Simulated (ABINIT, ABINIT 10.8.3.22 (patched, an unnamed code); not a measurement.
# MgS (F-43m): changed settings of a GW run in ABINIT

Aim: change inputs of a GW run on MgS (F-43m) and see what moves.

Calculated with ABINIT 10.8.3.22 (patched build); LDA and many-body steps on it, plane waves.

**1. The structure**

It takes space group F-43m (No. 216, cubic). The conventional cell has a = 5.666 Å, b = 5.666 Å, c = 5.666 Å, α = 90.00°, β = 90.00°, γ = 90.00°. Nearest to Mg lie 4 S at 2.45 Å. Nearest to S lie 4 Mg at 2.45 Å. Farther neighbours and most contacts between anions are not listed.

The cell and positions are those that the Materials Project relaxed with its own functionals (PBE, PBE+U or r2SCAN), kept fixed. This is not the form that MgS usually takes at ambient conditions.

**2. Screening, 4×4×4 mesh, 38 bands, screening to 114.3 eV**

This step: ABINIT 10.8.3.22 (patched build); RPA screening on LDA, plane waves, norm-conserving pseudopotentials.

The RPA dielectric matrix is built and inverted for each q.

Contents of run.abi:

```
acell 3*1.0 Angstrom
rprim 
  -0.000000000000 2.833120046800 2.833120046800
  2.833120046800 -0.000000000000 2.833120046800
  2.833120046800 2.833120046800 -0.000000000000
ntypat 2
znucl 12 16
natom 2
typat 1 2
xred 
  0.000000000000 0.000000000000 0.000000000000
  0.750000000000 0.750000000000 0.750000000000
pp_dirpath "pseudos"
pseudos "Mg.upf, S.upf"
ecut 38
ngkpt 4 4 4
nshiftk 1
shiftk 0 0 0
kptopt 1
chksymbreak 0
istwfk *1
occopt 1
irdwfk 1
optdriver 3
nband 38
ecuteps 4.2
inclvkb 2
awtr 1
symchi 1
indata_prefix "in"
outdata_prefix "out"
tmpdata_prefix "tmp"
```

Run with:

```bash
abinit run.abi > log
```

The log of the run:

```text
.Version 10.8.3.22 of ABINIT. v10.8.2 released Aug 2026.

 Symmetries : space group F-4 3 m (#216); Bravais cF (face-center cubic)
[... echo of the input left out ...]
== DATASET  1 ==================================================================
-   mpi_nproc: 1, omp_nthreads: -1 (-1 if OMP is not activated)

--- !DatasetInfo
iteration_state: {dtset: 1, }
dimensions: {natom: 2, nkpt: 8, mband: 38, nsppol: 1, nspinor: 1, nspden: 1, mpw: 3479, }
cutoff_energies: {ecut:  38.0, pawecutdg:  -1.0, }
electrons: {nelect:   1.60000000E+01, charge:   0.00000000E+00, occopt:   1.00000000E+00, tsmear:   1.00000000E-02, }

 SCREENING: Calculation of the susceptibility and dielectric matrices

 Based on a program developped by R.W. Godby, V. Olevano, G. Onida, and L. Reining.
 Incorporated in ABINIT by V. Olevano, G.-M. Rignanese, and M. Torrent.
.Using double precision arithmetic ; gwpc =  8

[... cell and pseudopotentials left out ...]
--------------------------------------------------------------------------------

 ==== K-mesh for the wavefunctions ====
 Number of points in the irreducible wedge :     8
[... list of points left out ...]
 Together with 24 symmetry operations and time-reversal symmetry
 yields    64 points in the full Brillouin Zone.

 ==== Q-mesh for the screening function ====
 Number of points in the irreducible wedge :     8
[... list of points left out ...]
 Together with 24 symmetry operations and time-reversal symmetry
 yields    64 points in the full Brillouin Zone.

 setmesh: FFT mesh size selected  =    27x   27x   27
          total number of points  =        19683

 vcoul_init : cutoff-mode = AUXILIARY_FUNCTION
 q-points for optical limit:   1
     1)      0.000010    0.000020    0.000030

- screening: taking advantage of time-reversal symmetry
- Maximum band index for partially occupied states nbvw = 8
- Remaining bands to be divided among processors   nbcw = 30
- Number of bands treated by each node ~30

 Number of electrons calculated from density =   16.0000; Expected =   16.0000
 average of density, n =  0.052131
 r_s =    1.6606
 omega_plasma =   22.0244 [eV]

 calculating chi0 at frequencies [eV] :
  1    0.000000E+00    0.000000E+00
  2    0.000000E+00    2.202444E+01

--------------------------------------------------------------------------------
  q-point number  1        q = ( 0.000000, 0.000000, 0.000000) [r.l.u.]
--------------------------------------------------------------------------------
[... chi0 elements left out ...]
 For q-point:  0.000010 0.000020 0.000030
  dielectric constant =   4.3662
  dielectric constant without local fields =   5.1451

  Average fulfillment of the sum rule on Im[epsilon] for q-point    1 :     37.93  [%]
[... wings left out ...]
  q-point number  2        q = ( 0.250000, 0.000000, 0.000000) [r.l.u.]
--------------------------------------------------------------------------------
[... chi0 elements left out ...]
  Average fulfillment of the sum rule on Im[epsilon] for q-point    2 :     49.92  [%]

 [... 6 further q-points ...]
```

It took 16 s on 1 MPI rank of Arm Neoverse V1, shared host; peak memory 0.18 GiB.

This step gave:

```
ε∞ with local fields, on this mesh, along the program's q direction : 4.366
the same without local fields                                       : 5.145
plasma frequency                                                    : 22.02 eV
plane waves in the screening matrix                                 : 137
```

Local fields lower ε∞ by 15 %. On a Γ-centred mesh this coarse the value itself is usually too large, while a short band sum pulls it down.

**3. Base**

The self-energy is evaluated for the states that the input lists, and the levels follow from it, in one-shot runs by the linearised quasiparticle equation.

This step: G0W0 on LDA, plane waves, norm-conserving pseudopotentials.

run.abi: that of step 2 with these lines changed.

```diff
@@ -23,8 +23,15 @@
 irdwfk 1
-optdriver 3
+optdriver 4
 nband 38
+gwcalctyp 0
+ecutsigx 38
+symsigma 1
+nkptgw 1
+kptgw 
+  0.0000000000 0.0000000000 0.0000000000
+bdgw 
+  6 12
 ecuteps 4.2
-inclvkb 2
-awtr 1
-symchi 1
+irdscr 1
+ppmodel 1
 indata_prefix "in"
```

Run with:

```bash
abinit run.abi > log
```

The log of the run:

```text
.Version 10.8.3.22 of ABINIT. v10.8.2 released Aug 2026.

 Symmetries : space group F-4 3 m (#216); Bravais cF (face-center cubic)
[... echo of the input left out ...]
== DATASET  1 ==================================================================
-   mpi_nproc: 1, omp_nthreads: -1 (-1 if OMP is not activated)

--- !DatasetInfo
iteration_state: {dtset: 1, }
dimensions: {natom: 2, nkpt: 8, mband: 38, nsppol: 1, nspinor: 1, nspden: 1, mpw: 3479, }
cutoff_energies: {ecut:  38.0, pawecutdg:  -1.0, }
electrons: {nelect:   1.60000000E+01, charge:   0.00000000E+00, occopt:   1.00000000E+00, tsmear:   1.00000000E-02, }

 SIGMA: Calculation of the GW corrections

 Based on a program developped by R.W. Godby, V. Olevano, G. Onida, and L. Reining.
 Incorporated in ABINIT by V. Olevano, G.-M. Rignanese, and M. Torrent.
.Using double precision arithmetic ; gwpc =  8

[... cell and pseudopotentials left out ...]
--------------------------------------------------------------------------------

 ==== K-mesh for the wavefunctions ====
 Number of points in the irreducible wedge :     8
[... list of points left out ...]
 Together with 24 symmetry operations and time-reversal symmetry
 yields    64 points in the full Brillouin Zone.

 ==== Q-mesh for screening function ====
 Number of points in the irreducible wedge :     8
[... list of points left out ...]
 Together with 24 symmetry operations and time-reversal symmetry
 yields    64 points in the full Brillouin Zone.

 vcoul_init : cutoff-mode = AUXILIARY_FUNCTION
 q-points for optical limit:   1
     1)      0.000010    0.000020    0.000030
 setmesh: FFT mesh size selected  =    45x   45x   45
          total number of points  =        91125

 Number of electrons calculated from density =   16.0000; Expected =   16.0000
 average of density, n =  0.052131
 r_s =    1.6606
 omega_plasma =   22.0244 [eV]

 === KS Band Gaps ===
  >>>> For spin  1
   Minimum direct gap =   3.1654 [eV], located at k-point      :   0.0000  0.0000  0.0000
   Fundamental gap    =   3.1654 [eV], Top of valence bands at :   0.0000  0.0000  0.0000
                                       Bottom of conduction at :   0.0000  0.0000  0.0000
 SIGMA fundamental parameters:
 PLASMON POLE MODEL  1
 number of plane-waves for SigmaX                 3479
 number of plane-waves for SigmaC and W            137
 number of plane-waves for wavefunctions          3479
 number of bands                                    38
 number of independent spin polarizations            1
 number of spinorial components                      1
 number of k-points in IBZ                           8
 number of q-points in IBZ                           8
 number of symmetry operations                      24
 number of k-points in BZ                           64
 number of q-points in BZ                           64
 number of frequencies for dSigma/dE                 9
 frequency step for dSigma/dE [eV]                0.25
 number of omega for Sigma on real axis              0
 max omega for Sigma on real axis  [eV]           0.00
 zcut for avoiding poles [eV]                     0.10

 EPSILON^-1 parameters (SCR file):
 dimension of the eps^-1 matrix on file            137
 dimension of the eps^-1 matrix used               137
 number of plane-waves for wavefunctions          3479
 number of bands                                    38
 number of q-points in IBZ                           8
 number of frequencies                               2
 number of real frequencies                          1
 number of imag frequencies                          1

 matrix elements of self-energy operator (all in [eV])

 Perturbative Calculation

--- !SelfEnergy_ee
iteration_state: {dtset: 1, }
kpoint     : [   0.000,    0.000,    0.000, ]
spin       : 1
KS_gap     :    3.165
QP_gap     :    4.926
Delta_QP_KS:    1.761
data: !SigmaeeData |
     Band     E0 <VxcDFT>   SigX SigC(E0)      Z dSigC/dE  Sig(E)    E-E0       E
        6   1.305 -12.870 -16.221   2.265   0.780  -0.282 -13.717  -0.847   0.458
        7   1.305 -12.870 -16.221   2.265   0.780  -0.282 -13.717  -0.847   0.458
        8   1.305 -12.870 -16.221   2.265   0.780  -0.282 -13.717  -0.847   0.458
        9   4.470  -9.360  -5.069  -3.172   0.817  -0.223  -8.446   0.914   5.384
       10   9.041 -10.175  -4.841  -3.566   0.810  -0.235  -8.744   1.431  10.472
       11   9.041 -10.175  -4.841  -3.566   0.810  -0.235  -8.744   1.431  10.472
       12   9.041 -10.175  -4.841  -3.566   0.810  -0.235  -8.744   1.431  10.472

== END DATASET(S) ==============================================================
================================================================================

 -outvars: echo values of variables after computation  --------
           etotal      0.0000000000E+00
            nband          38
             nkpt           8
          spgroup         216
 [... the other variables as echoed above ...]

 Calculation completed.
```

Run time: 4.7 s. Hardware: 1 MPI rank; peak memory 0.22 GiB.

Numbers from this step:

```
G0W0 gap on the points computed              : 4.926 eV
starting gap on the mesh                     : 3.165 eV
k of the valence top                         : 0, 0, 0
k of the conduction bottom                   : 0, 0, 0
Z at the valence top                         : 0.78
Z at the conduction bottom                   : 0.817
least direct G0W0 gap on the computed points : 4.926 eV
```

The gap on the mesh goes from 3.17 eV to 4.93 eV, a correction of +1.76 eV.

**4. Exchange cutoff of one hartree**

run.abi: that of step 3 with these lines changed.

```diff
@@ -26,3 +26,3 @@
 gwcalctyp 0
-ecutsigx 38
+ecutsigx 1
 symsigma 1
```

Run with:

```bash
abinit run.abi > log
```

The log of the run:

```text
.Version 10.8.3.22 of ABINIT. v10.8.2 released Aug 2026.

 Symmetries : space group F-4 3 m (#216); Bravais cF (face-center cubic)
[... echo of the input left out ...]
== DATASET  1 ==================================================================
-   mpi_nproc: 1, omp_nthreads: -1 (-1 if OMP is not activated)

--- !DatasetInfo
iteration_state: {dtset: 1, }
dimensions: {natom: 2, nkpt: 8, mband: 38, nsppol: 1, nspinor: 1, nspden: 1, mpw: 3479, }
cutoff_energies: {ecut:  38.0, pawecutdg:  -1.0, }
electrons: {nelect:   1.60000000E+01, charge:   0.00000000E+00, occopt:   1.00000000E+00, tsmear:   1.00000000E-02, }

 SIGMA: Calculation of the GW corrections

 Based on a program developped by R.W. Godby, V. Olevano, G. Onida, and L. Reining.
 Incorporated in ABINIT by V. Olevano, G.-M. Rignanese, and M. Torrent.
.Using double precision arithmetic ; gwpc =  8

[... cell and pseudopotentials left out ...]
--------------------------------------------------------------------------------

 ==== K-mesh for the wavefunctions ====
 Number of points in the irreducible wedge :     8
[... list of points left out ...]
 Together with 24 symmetry operations and time-reversal symmetry
 yields    64 points in the full Brillouin Zone.

 ==== Q-mesh for screening function ====
 Number of points in the irreducible wedge :     8
[... list of points left out ...]
 Together with 24 symmetry operations and time-reversal symmetry
 yields    64 points in the full Brillouin Zone.

 vcoul_init : cutoff-mode = AUXILIARY_FUNCTION
 q-points for optical limit:   1
     1)      0.000010    0.000020    0.000030
 setmesh: FFT mesh size selected  =    24x   24x   24
          total number of points  =        13824

 Number of electrons calculated from density =   16.0000; Expected =   16.0000
[...]
number of q-points in BZ                           64
 number of frequencies for dSigma/dE                 9
 frequency step for dSigma/dE [eV]                0.25
 number of omega for Sigma on real axis              0
 max omega for Sigma on real axis  [eV]           0.00
 zcut for avoiding poles [eV]                     0.10

 EPSILON^-1 parameters (SCR file):
 dimension of the eps^-1 matrix on file            137
 dimension of the eps^-1 matrix used                15
 number of plane-waves for wavefunctions          3479
 number of bands                                    38
 number of q-points in IBZ                           8
 number of frequencies                               2
 number of real frequencies                          1
 number of imag frequencies                          1

 matrix elements of self-energy operator (all in [eV])

 Perturbative Calculation

--- !SelfEnergy_ee
iteration_state: {dtset: 1, }
kpoint     : [   0.000,    0.000,    0.000, ]
spin       : 1
KS_gap     :    3.165
QP_gap     :    4.281
Delta_QP_KS:    1.116
data: !SigmaeeData |
     Band     E0 <VxcDFT>   SigX SigC(E0)      Z dSigC/dE  Sig(E)    E-E0       E
        6   1.305 -12.870 -13.655   2.467   0.803  -0.245 -11.520   1.350   2.655
        7   1.305 -12.870 -13.655   2.467   0.803  -0.245 -11.520   1.350   2.655
        8   1.305 -12.870 -13.655   2.467   0.803  -0.245 -11.520   1.350   2.655
        9   4.470  -9.360  -3.143  -3.234   0.827  -0.209  -6.893   2.466   6.936
       10   9.041 -10.175  -3.033  -3.492   0.817  -0.224  -7.193   2.981  12.023
       11   9.041 -10.175  -3.033  -3.492   0.817  -0.224  -7.193   2.981  12.023
       12   9.041 -10.175  -3.033  -3.492   0.817  -0.224  -7.193   2.981  12.023

== END DATASET(S) ==============================================================
================================================================================

 -outvars: echo values of variables after computation  --------
           etotal      0.0000000000E+00
            nband          38
             nkpt           8
          spgroup         216
 [... the other variables as echoed above ...]

 Calculation completed.
```

The job ended after 2.2 s (1 MPI rank; peak memory 0.17 GiB).

The run ended normally, though the input holds a fault or crude settings.

The fault put into this input: exchange cutoff of one hartree. It printed a gap of 4.28 eV, an artefact of the input.

**5. The runs together**

Times are wall times on 1 MPI rank of Arm Neoverse V1, shared host, good to a factor of about two. A run's time includes the screening step that it read.

| run | mesh | bands | screening cutoff (eV) | DFT gap (eV) | gap on the mesh (eV) | direct (eV) | ε∞ used | time |
| --- | --- | --- | --- | --- | --- | --- | --- | --- |
| base | 4×4×4 | 38 | 114.3 | 3.165 | 4.926 | 4.926 | 4.37 | 20 s |

**6. Summary of results**

```
base         : 4.926 eV
known limits : not at the basis limit; coarse k mesh
```

In words: Bands and cutoff are finite, so the gap is not at the basis limit. The miss can reach some tenths of an eV and take either sign; the mesh is an error of its own. In the G0W0 run levels were corrected at 1 k point alone, so a gap called «on the mesh» is the least over those, and an edge elsewhere would be missed. The 4×4×4 mesh is coarse for this cell, which bears on the long-range parts of exchange and screening.

[Paths, hosts, dates, memory and timing lines, banners, echoed tables and standing remarks are left out of the program output.]

[Logs are printed without paths, hosts, clocks, repeated set-up lines and the standing remarks that a program may print on its own settings, such as how far it seeks lower states.]

[Runs of the session that timed out or met a known fault of the program may be left out.]

[Hosts, paths, dates, database ids (printed as entryN), source tags and the programs' standing remarks are cut or masked in the printed files.]

[G0W0 gaps are taken among the corrected bands and points alone; a level outside them can change the order at an edge.]

[Where the unnamed code stands beside ABINIT at settings called matched, ABINIT's density can come from a denser mesh and the files from another edition; pairs whose starting gaps differed by over 0.03 eV were left out, so agreement reads better than it is.]
